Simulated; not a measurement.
# Effective band structure of Pd3Sn, part 2 of 2

How much of the parent's band structure survives the superstructure in Pd3Sn? Spin–orbit coupling is left out of the bands unless a step names it.

DFT, LDA, plane-wave PAW, default files, scalar-relativistic (the session's first sound run).

So far: The structure; Effective bands.

**2. Effective bands (continued)**

States with weight above 0.08 nearest the zero at Γ of the zone, within the window kept, -9.0 to 1.1 eV (levels that the program groups as degenerate share a row):

```csv
E (eV),"weight, total"
-5.48,0.10
-4.50,0.34
-4.48,0.60
-2.13,1.65
-1.01,1.13
```

States with weight above 0.08 nearest the zero at X of the zone, within the window kept, -9.0 to 1.1 eV (levels that the program groups as degenerate share a row):

```csv
E (eV),"weight, total"
-5.48,0.30
-4.50,0.55
-4.48,0.80
-2.13,0.45
-1.01,0.29
-0.49,0.33
-0.25,0.98
-0.02,1.00
```

States with weight above 0.08 nearest the zero at U of the zone, within the window kept, -9.0 to 1.1 eV (levels that the program groups as degenerate share a row):

```csv
E (eV),"weight, total"
-4.46,0.61
-4.04,0.42
-3.44,0.30
-2.56,0.12
-1.95,0.23
-1.69,0.14
-1.52,0.33
-1.25,0.51
-0.61,0.09
-0.56,0.45
```

States with weight above 0.08 nearest the zero at K of the zone, within the window kept, -9.0 to 1.1 eV (levels that the program groups as degenerate share a row):

```csv
E (eV),"weight, total"
-4.46,0.61
-4.04,0.42
-3.44,0.30
-2.56,0.12
-1.95,0.23
-1.69,0.14
-1.52,0.33
-1.25,0.51
-0.61,0.09
-0.56,0.45
```

At this lattice the functional leaves a pressure of -4.0 GPa, which narrows the bands against the functional's own equilibrium. At the Fermi level the DOS is 0.36 states/eV a cell, and on the broadened curves Pd 4d holds 88 % of the total there.

**3. With PBEsol**

This step: DFT, PBEsol, plane-wave PAW, default files, scalar-relativistic.

The run is repeated with PBEsol on the same cell, to see how much the levels hang on the functional.

File input.yaml:

```yaml
crystal:
  lattice:
    - [3.967, 0.0, 0.0]
    - [0.0, 3.967, 0.0]
    - [0.0, 0.0, 3.967]
  atoms:
    - { symbol: Sn, position: [0.0, 0.0, 0.0] }
    - { symbol: Pd, position: [0.5, 0.0, 0.5] }
    - { symbol: Pd, position: [0.0, 0.5, 0.5] }
    - { symbol: Pd, position: [0.5, 0.5, 0.0] }
kpoints:
  mp_grid: { grid: [8, 8, 8] }
scf:
  occupations: { method: fermi_dirac, width: 0.05 }
  n_extra_bands: 10
hamiltonian:
  xc: pbesol
  pseudopotentials: { kind: paw }
output:
  forces: true
  stress: true
  eigenstates:
    kpoints:
      - [0.0, 0.0, 0.0]
      - [0.0, 0.08333333, 0.0]
      - [0.0, 0.16666667, 0.0]
      - [0.0, 0.25, 0.0]
      - [0.0, 0.33333333, 0.0]
      - [0.0, 0.41666667, 0.0]
      # [... 44 more points ...]
      - [0.16666667, 0.0, 0.0]
      - [0.08333333, 0.0, 0.0]
    e_range: [-9.0, 4.0]
    unfold: { supercell_matrix: [[-1, 1, 1], [1, -1, 1], [1, 1, -1]] }
```

Launch:

```bash
$ dft run input.yaml --threads 4 --pin off --max-ram 10240MiB --backend cpu --events-out ev --progress --plain --runs-dir out
```

Numbers of over 12 decimals in the logs are rounded to 6 here.

Output:

```text
[...]
Crystal: 4 atoms, lattice volume = 62.429 Å³
Basis set: ecut = 420 eV, 1213 PW (Γ), exchange–correlation on 54×54×54 points (8 copies of the dense FFT grid, shifted against one another)
Bands: 44, of which v1, the nominal top of the filled ones, is band 34 counted from 1 (33 counted from 0)
Symmetry: 48 space group operations
[...]
k-points: 35 of 512
[...]
SCF iter   1: F=—  HF=-26671.908662 eV  |F-HF|=—  |Δ(HF+E_count)|=         —  Δρ=1.08e-2  dr2=6.83e-2  ethr=1.77e-3  ⟨swp⟩=6.2  Hψ=6220  notcnv=0  defer=14
[...]
SCF iter   6: F=-26671.892100 eV  HF=-26671.892100 eV  |F-HF|=3.39e-8  |Δ(HF+E_count)|=   1.04e-7  Δρ=7.68e-6  dr2=5.87e-8  ethr=1.47e-10  ⟨swp⟩=8.8  Hψ=6525  notcnv=0
SCF 1 converged in 6 iterations: F = -26671.892100 eV  dr2 = 5.87e-8
[...]
NSCF: frozen V_eff on 52 k-points
SCF converged after 6 iterations
Free energy (F): -26671.892100 eV
[...]
Internal energy: -26671.884660 eV  (E = F + TS)
E sigma→0 (E₀):  -26671.888380 eV
Entropy (-TS):   -0.007439 eV (-1.860 meV/atom)
Fermi energy:    19.142429 eV
[...]
--- Stress (GPa, compression-positive) ---
        0.988982       0.000000       0.000000
        0.000000       0.988982       0.000000
       -0.000000       0.000000       0.988982
  P = ⅓ Tr σ = 0.9890 GPa (9.890 kbar)
--- Band table (eV; the first three rows and the last of 35) ---
  k-point 0: bands = [... 30 lower, 18.8597, 18.8597, 18.8597, 19.0815, 19.0815, 19.0815, 23.3231, 26.6528, ... 6 higher]
  k-point 1: bands = [... 30 lower, 18.4203, 18.4203, 18.4993, 19.0818, 19.8394, 19.8394, 23.7390, 26.6371, ... 6 higher]
  k-point 2: bands = [... 30 lower, 17.9120, 18.0111, 18.2396, 19.0826, 21.0348, 21.0348, 23.7863, 26.5955, ... 6 higher]
  k-point 34: bands = [... 30 lower, 17.3566, 17.3566, 18.7280, 18.7280, 18.7280, 19.6642, 20.0696, 24.0021, ... 6 higher]
```

The job ended after 2.6 s (4 threads of Arm Neoverse V2, shared host; peak memory 0.4 GiB; 9.7 s of CPU time).

This step gave:

```
free energy             : -26671.8921 eV
energy at zero smearing : -26671.8884 eV
smearing term TS        : 0.007439 eV
Fermi energy            : 19.14 eV
pressure                : 0.9890 GPa
```

A(k,E), total over k along the path and E. Zero: Fermi level.

Ten even steps from '_' (0.00 eV⁻¹) to '@' (2.63 eV⁻¹), each cell a mean:
```
______________..______::..__________________....________::__
____________..::____________________________..::__________::
____________++--__________________________......____::----**
__________::@@==--::______________________::==--::::____..##
++--::----@@--==--::::........::++==..________....______==::
----::..++++....====::--====++++--==**==++--__..::..__--::..
..::--****..____::==++----++++::....--@@@@%%++--::--==::____
@@++----::::::::....--==++**--==@@%%--..--::::..--::....::::
..**@@##--____..____..--::..--++..::--......==::..::==--::__
____::::________..____::::..::::____::----++**++----::..____
____....________..::::====++--______..--::::..====::....____
__....::::..__..::--==::::::::..____..::::____::==--..::::__
++--::::--**%%%%**==::..____..==++++--::::::--....==%%**##%%
__..______::....::::......__....__________--::::....__::::..
________..--........----::..____________..______..______....
________::__________________________________________________
______....__________________________________________________
______..____________________________________________________
____________________________________________________________
____________________________________________________________
______________________..::__________________________________
__________________________::____________::......____________
```
Columns: k along the path (Å⁻¹) from 0 to 7.11 (not evenly spaced); rows upwards: E (eV) from -8.7 to 1.08.

Peaks of A(k,E) at the labelled points: for each region the eleven nearest the zero at most, each over 6 % of that point's highest, and the highest may be left out; weight and spread sum the levels within three half widths or 0.3 eV, so near peaks share levels. Peaks of the spectral function, the first 40 of 46 rows:

```csv
point,weight on,E (eV),A (1/eV),weight near the peak,rms spread of levels (eV)
Γ,total,-5.52,0.338,0.095,0
Γ,total,-4.54,2.884,0.934,0.017
Γ,total,-2.18,5.264,1.658,0
Γ,total,-1.04,3.635,1.133,0
X,total,-5.52,1.007,0.302,0
X,total,-4.54,4.186,1.355,0.018
X,total,-2.18,1.446,0.447,0
X,total,-1.04,1.056,0.289,0
X,total,-0.5,1.716,1.318,0.108
X,total,-0.28,3.849,2.318,0.162
X,total,-0.06,3.77,1.984,0.111
U,total,-5.14,1.169,0.413,0.106
U,total,-4.88,0.605,0.575,0.245
U,total,-4.5,2.393,0.778,0.034
U,total,-4.08,1.538,0.474,0.073
U,total,-3.48,1.058,0.303,0
U,total,-2.6,0.445,0.118,0.03
U,total,-1.98,0.917,0.374,0.125
U,total,-1.56,1.453,1.008,0.169
U,total,-1.3,1.891,0.864,0.132
U,total,-0.6,1.752,0.54,0.013
K,total,-5.14,1.169,0.413,0.106
K,total,-4.88,0.605,0.575,0.245
K,total,-4.5,2.393,0.778,0.034
K,total,-4.08,1.538,0.474,0.073
K,total,-3.48,1.058,0.303,0
K,total,-2.6,0.445,0.118,0.03
K,total,-1.98,0.917,0.374,0.125
K,total,-1.56,1.453,1.008,0.169
K,total,-1.3,1.891,0.864,0.132
K,total,-0.6,1.752,0.54,0.013
L,total,-8.58,0.8,0.25,0
L,total,-4.7,2.408,0.75,0
L,total,-3.18,2.504,0.75,0
L,total,-2.64,2.559,0.75,0
L,total,-2.02,2.723,1.25,0.113
L,total,-1.8,2.044,1.25,0.113
L,total,-0.42,2.42,0.75,0
L,total,0.52,0.88,0.25,0
L,total,0.92,0.861,0.25,0
```

Levels are drawn here with a half width of 0.1 eV, so heights of A(k,E) don't compare between steps with other widths.

**4. Results**

| Property | Result |
| --- | --- |
| least gap of the main run, on its meshes and path | under 0.05 eV or none |
| weight of the stored levels near the edges (6 eV each way at most) held by levels of under half a state | 53 %, in 10.0 levels a point |
| strongest listed peak within 13 eV of the zero, at 1486.7 eV | 1.8 eV binding, mostly Pd 4d |
| strongest listed peak within 13 eV of the zero, at 21.2 eV | 1.8 eV binding, mostly Pd 4d |
| Pd 4d centre of the filled part | -2.80 eV (9.4 states an atom) |

**Reading.** In Pd3Sn, 19 % of the unfolded weight of the stored levels near the edges (6 eV each way at most) lies in levels of weight 0.8 or more, which follow one band of the small cell, and 53 % in levels under 0.5; close or degenerate levels can share a band's weight without a visible splitting, and the cell has no clear gap on its mesh. At 21.2 eV the valence spectrum has its highest listed peaks within 10.8 eV at 0.5 eV (Pd 4d), 1.3 eV (Pd 4d), 1.8 eV (Pd 4d), 3.0 eV (Pd 4d) and 4.1 eV (Pd 4d). At 1486.7 eV the valence spectrum has its highest listed peaks within 13 eV at 0.5 eV (Pd 4d), 1.3 eV (Pd 4d), 1.8 eV (Pd 4d), 3.0 eV (Pd 4d) and 4.1 eV (Pd 4d). The shell named is the one with most of the intensity, cross sections included, not always the one with most states there. Semilocal functionals put filled localised shells such as Sn 4d too near the top of the filled states. Spin–orbit coupling is left out, which matters for the heavy atoms here. The small cell is a construct: the lattice that results if the sites told apart by the superstructure are taken as alike. No such crystal need exist. Point labels of the unfolded spectra are those of the small cell's ideal zone; band tables of other cells use their own zones, and a strained cell shifts the points a little. In an ordered cell, fractional weights come from the new period, which folds the small cell's bands onto each other and mixes them.

[Logs are printed without paths, hosts, clocks, repeated set-up lines and the standing remarks that a program may print on its own settings, such as how far it seeks lower states.]

[Hosts, paths, dates, database ids (printed as entryN), source tags and the programs' standing remarks are cut or masked in the printed files.]

[Maps of the electrostatic potential energy from the program leave out the sawtooth potential of an applied field or a dipole correction, so their vacuum need not be flat; work functions include it.]
